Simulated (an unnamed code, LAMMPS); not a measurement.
# Glassy 89SiO2-11BaO (mol %) (165 atoms): a short ab initio trajectory

How do the atoms of glassy 89SiO2-11BaO (mol %) (165 atoms) move, and what local order do they keep?

Program: the unnamed code. Level of theory: Kohn-Sham DFT, PBE, PAW (set soft_2), plane waves. Results are calculated unless marked as measured.

### 1. Starting point

The cell holds 165 atoms: 51 Si, 6 Ba and 108 O. Cell: a = 13.552 Å, b = 13.552 Å, c = 13.552 Å, α = 90.0°, β = 90.0°, γ = 90.0°. 165 atoms (51 Si, 6 Ba, 108 O) placed at random at 2.62 g/cm³, melted at 4000 K for 10 ps at fixed volume with the Morse and Coulomb pair potential with partial charges (Pedone, Malavasi, Menziani, Cormack and Segre, J. Phys. Chem. B 110, 11780 (2006)). Quenched from 4000 K to 300 K at 25 K/ps and fixed volume, held 10 ps at zero pressure.

Limits known from the start: The quench rate of 25 K/ps is orders of magnitude faster than experiment, which tends to freeze in extra defects. The starting topology of bonds comes from the classical model, and needn't be the one that DFT or experiment would give. The Brillouin zone is sampled at Γ only, in a cell whose shortest periodic width is 14 Å. No spin–orbit coupling is included, so levels derived from the heavy atoms are approximate.

### 2. The classical run that made the cell

A classical potential makes the cell.

This step: classical MD, Morse and Coulomb pair potential with partial charges (Pedone, Malavasi, Menziani, Cormack and Segre, J. Phys. Chem. B 110, 11780 (2006)) (LAMMPS 22 Jul 2025 - Update 4).

in.lmp reads:

```
# melt-quench of Si51Ba6O108
units metal
atom_style charge
boundary p p p
region box block 0 13.6192 0 13.6192 0 13.6192
create_box 3 box
mass 1 28.0850   # Si
mass 2 137.3270   # Ba
mass 3 15.9990   # O
create_atoms 1 random 51 496425 NULL overlap 1.5 maxtry 2000
create_atoms 2 random 6 496432 NULL overlap 1.5 maxtry 2000
create_atoms 3 random 108 496439 NULL overlap 1.5 maxtry 2000
pair_style hybrid/overlay pedone 5.5 coul/long 8.0
pair_coeff * * coul/long
pair_coeff 1 3 pedone 0.340554 2.006700 2.100000 1   # Si-O
pair_coeff 2 3 pedone 0.065011 1.547596 3.393410 5   # Ba-O
pair_coeff 3 3 pedone 0.042395 1.379316 3.618701 22   # O-O
set type 1 charge 2.4
set type 2 charge 1.2
set type 3 charge -1.2
kspace_style pppm 1.0e-4
neigh_modify delay 0 every 1 check yes
thermo_style custom step time temp pe press density
thermo_modify norm yes
timestep 0.002
thermo 100
min_style cg
minimize 1e-4 1e-4 200 2000
reset_timestep 0
velocity all create 4000 496426 mom yes dist gaussian
fix lim all nve/limit 0.05
fix lan all langevin 4000 4000 0.2 496427 zero yes
thermo 500
run 1000 post no
# [... 7 lines left out ...]
fix md all nvt temp 4000 300 0.2
run 74000 post no
unfix md
thermo 1666
fix md all npt temp 300 300 0.2 iso 0 0 2
run 5000 post no
unfix md
write_dump all custom glass.dump id type xs ys zs modify sort id
```

Command:

```sh
lmp -in in.lmp -log none -nocite
```

Numbers of over 12 decimals in the logs are rounded to 6 here.

The log of the run:

```text
LAMMPS (22 Jul 2025 - Update 4)
Created orthogonal box = (0 0 0) to (13.6192 13.6192 13.6192)
Created 51 atoms
Created 6 atoms
Created 108 atoms
PPPM initialization ...
  G vector (1/distance) = 0.38247529
  grid = 15 15 15
  estimated relative force accuracy = 6.0922181e-05
   Step          Time           Temp          PotEng         Press         Density
         0   0              0             -3.4516781      508779.76      2.6189922
       100   0.2            0             -16.686372     -43541.241      2.6189922
       115   0.23           0             -16.758988     -46105.882      2.6189922
115 steps with 165 atoms
Minimization stats:
  Stopping criterion = energy tolerance
  Energy initial, next-to-last, final =
     -3.45167808106648  -16.7574220397233  -16.7589879263965
  Force two-norm initial, final = 404.75593 3.2694692
  Iterations, force evaluations = 115 142
[... 7 lines left out ...]
      1666   3.332          4253.0378     -16.250163      22759.5        2.6189922
      2499   4.998          3927.8471     -16.248237      14947.67       2.6189922
      3332   6.664          4117.1257     -16.26014       3921.9314      2.6189922
      4165   8.33           3815.272      -16.179525     -16854.012      2.6189922
      4998   9.996          3677.3953     -16.287517     -3706.4509      2.6189922
[... 2 lines left out ...]
5000 steps with 165 atoms
   Step          Time           Temp          PotEng         Press         Density
[... 12 lines left out ...]
74000 steps with 165 atoms
   Step          Time           Temp          PotEng         Press         Density
[... 1 line left out ...]
     81634   163.268        293.25483     -16.940852      801.22686      2.6710322
     83300   166.6          347.47576     -16.9381       -4081.6979      2.660579
     84966   169.932        311.3035      -16.938289      4715.2315      2.6648867
     85000   170            341.00569     -16.942275      1971.2307      2.6579075
5000 steps with 165 atoms
```

### 3. Dynamics started at 300 K

A Nosé–Hoover thermostat steers the temperature while disturbing the dynamics little. The time step is 1.0 fs.

input.yaml reads:

```yaml
crystal:
  lattice:
    - [13.55241, 0.0, 0.0]
    - [0.0, 13.55241, 0.0]
    - [0.0, 0.0, 13.55241]
  atoms:
    - { symbol: Si, position: [0.58317, 0.03785, 0.47923] }
    - { symbol: Si, position: [0.2614, 0.54537, 0.11682] }
    - { symbol: Si, position: [0.71823, 0.63057, 0.93656] }
    - { symbol: Si, position: [0.47697, 0.8847, 0.71757] }
    - { symbol: Si, position: [0.68949, 0.48152, 0.09651] }
    - { symbol: Si, position: [0.14338, 0.98188, 0.80752] }
    - { symbol: Si, position: [0.02212, 0.33314, 0.20943] }
    - { symbol: Si, position: [0.56657, 0.28014, 0.10315] }
    - { symbol: Si, position: [0.96824, 0.86003, 0.13123] }
    - { symbol: Si, position: [0.68603, 0.95466, 0.65687] }
    - { symbol: Si, position: [0.66247, 0.06546, 0.08103] }
    - { symbol: Si, position: [0.2409, 0.82934, 0.39892] }
    - { symbol: Si, position: [0.3984, 0.54251, 0.29294] }
    - { symbol: Si, position: [0.80097, 0.97931, 0.24366] }
    - { symbol: Si, position: [0.93657, 0.69047, 0.28178] }
    - { symbol: Si, position: [0.45421, 0.86318, 0.48846] }
    - { symbol: Si, position: [0.13897, 0.97066, 0.23889] }
    - { symbol: Si, position: [0.18454, 0.51969, 0.81766] }
    - { symbol: Si, position: [0.60007, 0.63696, 0.25198] }
    - { symbol: Si, position: [0.01025, 0.81497, 0.90174] }
    - { symbol: Si, position: [0.19498, 0.31519, 0.05851] }
    - { symbol: Si, position: [0.54354, 0.68264, 0.80638] }
    - { symbol: Si, position: [0.1578, 0.30002, 0.83477] }
    - { symbol: Si, position: [0.93316, 0.44058, 0.57807] }
    - { symbol: Si, position: [0.38401, 0.56548, 0.93065] }
    - { symbol: Si, position: [0.62156, 0.70209, 0.47314] }
    - { symbol: Si, position: [0.57752, 0.549, 0.62836] }
    - { symbol: Si, position: [0.79841, 0.83678, 0.41766] }
    - { symbol: Si, position: [0.9117, 0.52412, 0.13699] }
    - { symbol: Si, position: [0.49517, 0.17616, 0.6521] }
    - { symbol: Si, position: [0.36843, 0.54178, 0.52131] }
    - { symbol: Si, position: [0.82017, 0.15213, 0.92859] }
    [... 127 atom lines left out ...]
    - { symbol: O, position: [0.15778, 0.95368, 0.68701] }
    - { symbol: O, position: [0.66583, 0.97862, 0.5377] }
    - { symbol: O, position: [0.10363, 0.2897, 0.12943] }
    - { symbol: O, position: [0.9728, 0.42366, 0.15723] }
    - { symbol: O, position: [0.03492, 0.84082, 0.59418] }
    - { symbol: O, position: [0.47613, 0.61743, 0.24826] }
kpoints:
  mp_grid: { grid: [1, 1, 1] }
hamiltonian:
  xc: pbe
scf:
  occupations: { method: fixed }
output:
  forces: true
md:
  timestep: 1.0
  n_steps: 58
  ensemble: nvt_nose_hoover
  temperature: 300
  initial_velocities: maxwell_boltzmann
  seed: 5569
```

Command:

```sh
dft run input.yaml --threads 4 --pin off --max-ram 8192MiB --backend cpu --events-out ev --progress --plain --runs-dir out
```

The log of the run:

```text
Warning: md: disabling space-group detection — thermal motion breaks the input geometry's symmetry, so no spatial operation reduces the k-mesh or symmetrises the density; time reversal is kept, so that k and −k are solved as one point where they differ and the mesh holds both, and exact exchange and, on two spinor components, a DFT+U term hold to it where the run has them: [...]
Engine: dft, aarch64-unknown-linux-gnu
Pseudopotentials: kind: paw
Pseudopotential: Si, paw, valence charge 4, recommended cutoff 420 eV (normal), Si.paw
Pseudopotential: Ba, paw, valence charge 10, recommended cutoff 420 eV (normal), Ba.paw
Pseudopotential: O, paw, valence charge 6, recommended cutoff 420 eV (normal), O.paw
[... 5 lines on functional and potentials left out ...]
Crystal: 165 atoms, lattice volume = 2489.142 Å³
Basis set: ecut = 420 eV, 48501 PW (Γ), exchange–correlation on 192×192×192 points (8 copies of the dense FFT grid, shifted against one another)
Bands: 621, of which v1, the nominal top of the filled ones, is band 456 counted from 1 (455 counted from 0)
Symmetry: 1 space group operations
k-points: 1
[... 7 lines on functional and potentials left out ...]
Initial density: superposition of atomic densities (neutral atoms: chi_scale 0, normalization atom), corrected by the library's trained network
Initial wavefunctions: pseudopotential atomic-orbital guess
Functional: x = pbe(κ = 0.804, μ = 0.219515), c = pbe(β = 0.066725)
SCF iter   1: F=—  HF=-129581.976120 eV  |F-HF|=—  |Δ(HF+E_count)|=         —  Δρ=1.96e-3  dr2=1.29e-1  ethr=1.77e-3  ⟨swp⟩=7.0  Hψ=2230  notcnv=0  defer=162
preconditioner: auto → Resta (q_TF=auto, 2.308 Å⁻¹)  ε∞=2.9  [insulator: Δε(μ)=3.385 eV  Ē_g=16.041 eV  n_scr=484 (ndim 8)  ℏωp=22.3 eV  f_vac=0.195  ε∞_Penn≈2.9]
SCF iter   2: F=—  HF=-129581.983291 eV  |F-HF|=—  |Δ(HF+E_count)|=   7.17e-3  Δρ=1.01e-3  dr2=3.15e-2  ethr=1.41e-5  ⟨swp⟩=4.0  Hψ=988  notcnv=0  defer=163
SCF iter   3: F=—  HF=-129581.987989 eV  |F-HF|=—  |Δ(HF+E_count)|=   4.70e-3  Δρ=5.11e-4  dr2=8.82e-3  ethr=3.45e-6  ⟨swp⟩=4.0  Hψ=822  notcnv=0  defer=142
automatic band count: iteration 3 solves 600 bands in place of 621: the levels show a gap, and the empty bands left out lie too high to hold charge; the band table lists the bands solved (type scf.n_extra_bands for more)
SCF iter   4: F=—  HF=-129581.987421 eV  |F-HF|=—  |Δ(HF+E_count)|=   5.68e-4  Δρ=1.62e-4  dr2=8.39e-4  ethr=9.67e-7  ⟨swp⟩=3.0  Hψ=821  notcnv=0  defer=142
SCF iter   5: F=—  HF=-129581.987423 eV  |F-HF|=—  |Δ(HF+E_count)|=   1.85e-6  Δρ=9.50e-5  dr2=2.10e-4  ethr=9.19e-8  ⟨swp⟩=2.0  Hψ=821  notcnv=0  defer=142
SCF iter   6: F=—  HF=-129581.987377 eV  |F-HF|=—  |Δ(HF+E_count)|=   4.57e-5  Δρ=2.54e-5  dr2=1.74e-5  ethr=2.31e-8  ⟨swp⟩=2.0  Hψ=822  notcnv=0  defer=142
SCF iter   7: F=—  HF=-129581.987451 eV  |F-HF|=—  |Δ(HF+E_count)|=   7.35e-5  Δρ=1.12e-5  dr2=2.97e-6  ethr=1.91e-9  ⟨swp⟩=3.0  Hψ=1055  notcnv=0  defer=142
SCF iter   8: F=—  HF=-129581.987452 eV  |F-HF|=—  |Δ(HF+E_count)|=   8.59e-7  Δρ=7.27e-6  dr2=1.16e-6  ethr=3.26e-10  ⟨swp⟩=3.0  Hψ=851  notcnv=0  defer=142
SCF iter   9: F=-129581.987452 eV  HF=-129581.987452 eV  |F-HF|=1.90e-8  |Δ(HF+E_count)|=   1.27e-7  Δρ=1.79e-6  dr2=7.64e-8  ethr=1.10e-11  ⟨swp⟩=3.0  Hψ=2240  notcnv=0
SCF 1 converged in 9 iterations: F = -129581.987452 eV  dr2 = 7.64e-8
  greatest PAW one-centre occupation: 0.954 electrons in one spin orbital (limit 2), on the Ba atom at site 55 (counted from 0), in its partial waves of l = 0
md step     0: t =     0.00 fs  T =   300.0 K  F+E_penalty+E_count = -129581.98745163 eV  E_kin = 6.359592 eV  conserved = -129575.62785969 eV  (9 SCF iters)
[... from here on, the SCF cycles and remarks between the steps are left out ...]
md step     1: t =     1.00 fs  T =   303.9 K  F+E_penalty+E_count = -129582.07094505 eV  E_kin = 6.442775 eV  conserved = -129575.62816815 eV  (8 SCF iters)
md step     2: t =     2.00 fs  T =   321.0 K  F+E_penalty+E_count = -129582.43708448 eV  E_kin = 6.805388 eV  conserved = -129575.63166761 eV  (8 SCF iters)
md step     3: t =     3.00 fs  T =   348.7 K  F+E_penalty+E_count = -129583.03013287 eV  E_kin = 7.392376 eV  conserved = -129575.63759113 eV  (8 SCF iters)
md step     4: t =     4.00 fs  T =   382.6 K  F+E_penalty+E_count = -129583.75603632 eV  E_kin = 8.110924 eV  conserved = -129575.64453982 eV  (9 SCF iters)
md step     5: t =     5.00 fs  T =   417.6 K  F+E_penalty+E_count = -129584.50404113 eV  E_kin = 8.851611 eV  conserved = -129575.65094303 eV  (4 SCF iters)
md step     6: t =     6.00 fs  T =   448.7 K  F+E_penalty+E_count = -129585.17111817 eV  E_kin = 9.512413 eV  conserved = -129575.65550929 eV  (4 SCF iters)
md step     7: t =     7.00 fs  T =   472.6 K  F+E_penalty+E_count = -129585.68212031 eV  E_kin = 10.018609 eV  conserved = -129575.65753531 eV  (4 SCF iters)
md step     8: t =     8.00 fs  T =   487.5 K  F+E_penalty+E_count = -129586.00116269 eV  E_kin = 10.334153 eV  conserved = -129575.65697342 eV  (4 SCF iters)
md step     9: t =     9.00 fs  T =   493.6 K  F+E_penalty+E_count = -129586.13299563 eV  E_kin = 10.463201 eV  conserved = -129575.65431626 eV  (4 SCF iters)
md step    10: t =    10.00 fs  T =   492.6 K  F+E_penalty+E_count = -129586.11569450 eV  E_kin = 10.442987 eV  conserved = -129575.65041326 eV  (9 SCF iters)
md step    11: t =    11.00 fs  T =   487.3 K  F+E_penalty+E_count = -129586.00755491 eV  E_kin = 10.330902 eV  conserved = -129575.64625031 eV  (4 SCF iters)
md step    12: t =    12.00 fs  T =   480.7 K  F+E_penalty+E_count = -129585.87177208 eV  E_kin = 10.189354 eV  conserved = -129575.64271802 eV  (4 SCF iters)
md step    13: t =    13.00 fs  T =   475.1 K  F+E_penalty+E_count = -129585.76246216 eV  E_kin = 10.071927 eV  conserved = -129575.64042599 eV  (4 SCF iters)
md step    14: t =    14.00 fs  T =   472.4 K  F+E_penalty+E_count = -129585.71486108 eV  E_kin = 10.013629 eV  conserved = -129575.63961774 eV  (4 SCF iters)
md step    15: t =    15.00 fs  T =   473.0 K  F+E_penalty+E_count = -129585.74121034 eV  E_kin = 10.026772 eV  conserved = -129575.64017963 eV  (3 SCF iters)
md step    16: t =    16.00 fs  T =   476.6 K  F+E_penalty+E_count = -129585.83229651 eV  E_kin = 10.102442 eV  conserved = -129575.64172122 eV  (4 SCF iters)
md step    17: t =    17.00 fs  T =   481.9 K  F+E_penalty+E_count = -129585.96327383 eV  E_kin = 10.216206 eV  conserved = -129575.64372362 eV  (4 SCF iters)
md step    18: t =    18.00 fs  T =   487.6 K  F+E_penalty+E_count = -129586.10161291 eV  E_kin = 10.335936 eV  conserved = -129575.64569361 eV  (3 SCF iters)
md step    19: t =    19.00 fs  T =   492.0 K  F+E_penalty+E_count = -129586.21485577 eV  E_kin = 10.429486 eV  conserved = -129575.64727439 eV  (4 SCF iters)
md step    20: t =    20.00 fs  T =   493.9 K  F+E_penalty+E_count = -129586.27631143 eV  E_kin = 10.470345 eV  conserved = -129575.64830880 eV  (9 SCF iters)
md step    21: t =    21.00 fs  T =   492.5 K  F+E_penalty+E_count = -129586.26777689 eV  E_kin = 10.440387 eV  conserved = -129575.64882106 eV  (4 SCF iters)
md step    22: t =    22.00 fs  T =   487.3 K  F+E_penalty+E_count = -129586.17958390 eV  E_kin = 10.330014 eV  conserved = -129575.64891905 eV  (4 SCF iters)
md step    23: t =    23.00 fs  T =   478.2 K  F+E_penalty+E_count = -129586.00927314 eV  E_kin = 10.136935 eV  conserved = -129575.64868308 eV  (4 SCF iters)
[...]
md step    51: t =    51.00 fs  T =   493.2 K  F+E_penalty+E_count = -129587.01959715 eV  E_kin = 10.455337 eV  conserved = -129575.64810566 eV  (4 SCF iters)
md step    52: t =    52.00 fs  T =   504.4 K  F+E_penalty+E_count = -129587.29148870 eV  E_kin = 10.692039 eV  conserved = -129575.64965875 eV  (3 SCF iters)
md step    53: t =    53.00 fs  T =   512.1 K  F+E_penalty+E_count = -129587.49162525 eV  E_kin = 10.856038 eV  conserved = -129575.65105672 eV  (4 SCF iters)
md step    54: t =    54.00 fs  T =   515.5 K  F+E_penalty+E_count = -129587.60017537 eV  E_kin = 10.927897 eV  conserved = -129575.65215392 eV  (4 SCF iters)
md step    55: t =    55.00 fs  T =   513.9 K  F+E_penalty+E_count = -129587.60257059 eV  E_kin = 10.893569 eV  conserved = -129575.65277760 eV  (4 SCF iters)
md step    56: t =    56.00 fs  T =   507.0 K  F+E_penalty+E_count = -129587.49223488 eV  E_kin = 10.747082 eV  conserved = -129575.65275017 eV  (4 SCF iters)
md step    57: t =    57.00 fs  T =   495.0 K  F+E_penalty+E_count = -129587.27321579 eV  E_kin = 10.493087 eV  conserved = -129575.65194464 eV  (3 SCF iters)
md step    58: t =    58.00 fs  T =   478.7 K  F+E_penalty+E_count = -129586.96188396 eV  E_kin = 10.148435 eV  conserved = -129575.65035224 eV  (9 SCF iters)
SCF converged after 9 iterations
Free energy (F): -129586.961884 eV
Harris-Foulkes:  -129586.961884 eV  (|F-HF|=6.62e-9)
Internal energy: -129586.961884 eV  (E = F + TS)
E sigma→0 (E₀):  -129586.961884 eV
Fermi energy:    4.024740 eV
--- Per-component energies (eV) ---
  E_band       = -4547.208019
  E_kinetic    = 22530.827575
  E_local      = -65162.637399  (includes V_loc(G=0)·N_el)
  E_nonlocal   = 6741.774889
  E_hartree    = 24562.116635
  E_xc         = -11865.624476
  E_vxc        = -13466.095723  (∫ρ·V_xc dr)
  E_paw        = -74679.162373  (= ΣΔE_a)
  E_vpaw       = -4315.597262  (= ΣTr[D̂ρ^β])
  E_aug_tail   = 0.275951  (compensation charges beyond the density's cutoff)
  E_ewald      = -31714.532685
  E_smearing   = -0.000000  (= −TS)
  E_closure    = -0.000000  (closes the sum)
  Σ components = -129586.961884   (vs F -129586.961884, Δ=0.00e0)
--- Forces (eV/Å), atoms counted from 1 ---
  atom   1  Si    -0.93750734    -1.97367203     0.76922265
  atom   2  Si     1.42246166    -1.39238418     0.90491013
  atom   3  Si     2.81634187     0.27521350     1.04395279
  atom   4  Si    -0.05869182     0.45146974     0.23941785
  atom   5  Si    -0.78864497    -0.03025282     0.82521058
  atom   6  Si    -2.18007212    -0.89444983    -1.08971713
  atom   7  Si     0.10729049    -2.34836418    -0.87880036
  atom   8  Si    -0.12106333     2.58899858    -1.00636700
  atom   9  Si    -0.16952475    -3.58475716     1.63432061
  atom  10  Si     0.26339547     1.80194270    -0.70644097
  atom  11  Si    -0.47425681    -0.98814583    -0.07351087
  atom  12  Si    -1.94858475    -0.12839838     0.04649111
  atom  13  Si    -0.15261174     0.49185358     1.31153992
  atom  14  Si    -1.23948445    -1.26806196     0.28028238
[...]
atom 164  O      0.70759384    -0.90314391     0.05049483
  atom 165  O      1.02104095    -0.44668084     0.35126195
  max |Σ_I F_I| component: 6.17e-5 eV/Å
--- MD trajectory: 58 steps, t = 0.0 → 58.0 fs ---
  final state: T = 478.7 K   F+E_penalty+E_count = -129586.96188396 eV   E_kin = 10.148435 eV
  conserved energy: peak-to-peak 2.968e-2 eV (1.799e-4 eV/atom) over 58.0 fs
```

The job ended after 28 min (4 threads of Arm Neoverse V2, shared host; peak memory 3.8 GiB; 1.8 h of CPU time).

The program notes that it switched symmetry off.

Rows from the run:

```
time (fs)  T (K)  potential (meV/atom)  conserved (meV/atom)
      0.0    300                   0.0                  0.00
      4.0    383                 -10.7                 -0.10
      8.0    487                 -24.3                 -0.18
     12.0    481                 -23.5                 -0.09
     15.0    473                 -22.8                 -0.07
     19.0    492                 -25.6                 -0.12
     23.0    478                 -24.4                 -0.13
     27.0    411                 -16.3                 -0.09
     31.0    354                  -9.5                 -0.05
     35.0    370                 -12.0                 -0.09
     39.0    398                 -16.3                 -0.12
     43.0    404                 -17.6                 -0.08
     46.0    424                 -20.7                 -0.08
     50.0    480                 -28.6                 -0.11
     54.0    515                 -34.0                 -0.15
     58.0    479                 -30.1                 -0.14
```

Mean square displacement from the first frame to the last: Si 0.021 Å², Ba 0.017 Å², O 0.048 Å².

The mean square displacement by time lag:

```
time lag (fs)  Ba (Å²)   O (Å²)  Si (Å²)
          1.0   5.7e-6   6.9e-5   3.8e-5
          2.0   2.3e-5   2.8e-4   1.5e-4
          3.0   5.2e-5   6.2e-4   3.4e-4
          4.0   9.2e-5  0.00109   6.0e-4
          6.0   2.1e-4  0.00240  0.00133
          8.0   3.7e-4  0.00414  0.00229
          9.0   4.7e-4  0.00513  0.00284
         10.0   5.8e-4  0.00620  0.00343
         11.0   7.0e-4  0.00733  0.00404
         12.0   8.4e-4  0.00850  0.00468
         13.0   9.8e-4  0.00971  0.00533
         16.0  0.00149   0.0134  0.00730
         17.0  0.00168   0.0147  0.00794
         18.0  0.00188   0.0159  0.00856
         19.0  0.00210   0.0172  0.00917
         20.0  0.00232   0.0184  0.00975
         22.0  0.00280   0.0208   0.0108
         23.0  0.00306   0.0219   0.0113
         25.0  0.00361   0.0241   0.0123
         26.0  0.00390   0.0252   0.0127
         27.0  0.00420   0.0263   0.0131
         29.0  0.00483   0.0283   0.0138
```

Over the second half of 58 fs the temperature averages 426 K, rising from about 361 to 504 K (means over the first and last quarter of that half). The conserved energy stays within 0.18 meV/atom, peak to peak. From first frame to last O has the largest mean square displacement, 0.048 Å² at the end; the farthest move is 0.56 Å. The mean temperature of 426 K lies well off the 300 K of the input, so the thermostat hasn't yet brought the run to equilibrium. The run spans 0.06 ps, too short for its means to be equilibrium values.

(Part 1 of 2 ends here.)

[Logs are printed without paths, hosts, clocks, repeated set-up lines and the standing remarks that a program may print on its own settings, such as how far it seeks lower states.]

[Hosts, paths, dates, database ids (printed as entryN), source tags and the programs' standing remarks are cut or masked in the printed files.]
